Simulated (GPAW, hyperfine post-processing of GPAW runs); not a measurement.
# NaCoF3: isotropic lines and sites in a paramagnetic 23Na spectrum

Calculated values: DFT, revPBE+U, plane-wave PAW, GPAW setups, collinear spin, scalar-relativistic (GPAW), contact and point-dipole shifts scaled to 320 K with Θ = 0 K (a pure Curie law); spin-only moments, above the ordering temperature.

```cif
data_structure
_symmetry_space_group_name_H-M 'P 1'
_symmetry_Int_Tables_number 1
_cell_length_a 5.1813
_cell_length_b 5.1813
_cell_length_c 7.4360
_cell_angle_alpha 90.000
_cell_angle_beta 90.000
_cell_angle_gamma 145.848
_cell_volume 112.07
loop_
_atom_site_label
_atom_site_type_symbol
_atom_site_fract_x
_atom_site_fract_y
_atom_site_fract_z
_atom_site_occupancy
Co1 Co 0.00000 0.00000 0.00000 1
Co2 Co 0.00000 0.00000 0.50000 1
Na3 Na 0.25223 0.74777 0.75056 1
Na4 Na 0.74777 0.25223 0.24944 1
F5 F 0.63414 0.36586 0.93783 1
F6 F 0.36586 0.63414 0.06217 1
F7 F 0.63335 0.36665 0.56225 1
F8 F 0.36665 0.63335 0.43775 1
F9 F 0.92076 0.07924 0.75035 1
F10 F 0.07924 0.92076 0.24965 1
```

23Na MAS at 4.7 T (53.0 MHz), 40 kHz, 320 K; contact and dipolar shift alone, no orbital or quadrupolar part; lines under 1.5 % of the strongest are left out. Lines of the NMR spectrum (strongest = 100):

| position (ppm) | intensity |
| --- | --- |
| 95.6 | 13 |
| 850.8 | 100 |
| 1606.1 | 10 |
| 2361.3 | 2.5 |

Q: Find the isotropic shifts among the lines and assign them to the Na sites.

Sidebands are spaced by 755 ppm (the spinning rate over the resonance of 53.0 MHz). An isotropic line need not be the tallest: it is the area-weighted centre of its own family of sidebands, and the one that stays put when the rate is changed. Isotropic shifts: 851 ppm for atom 3 and the 1 atom equivalent to it (10 Co through links of 89 to 95° (8), 107° (4) and 157° (4)), reduced anisotropy 912 ppm.

Run time: 4.3 min on 4 MPI ranks of Arm Neoverse V2, shared host (GPAW, SCF, revPBE+U, spin-polarised, NaCoF3, 10 atoms, k-mesh 7×7×3, cutoff 500 eV).

[Logs are printed without paths, hosts, clocks, repeated set-up lines and the standing remarks that a program may print on its own settings, such as how far it seeks lower states.]

[Hosts, paths, dates, database ids (printed as entryN), source tags and the programs' standing remarks are cut or masked in the printed files.]
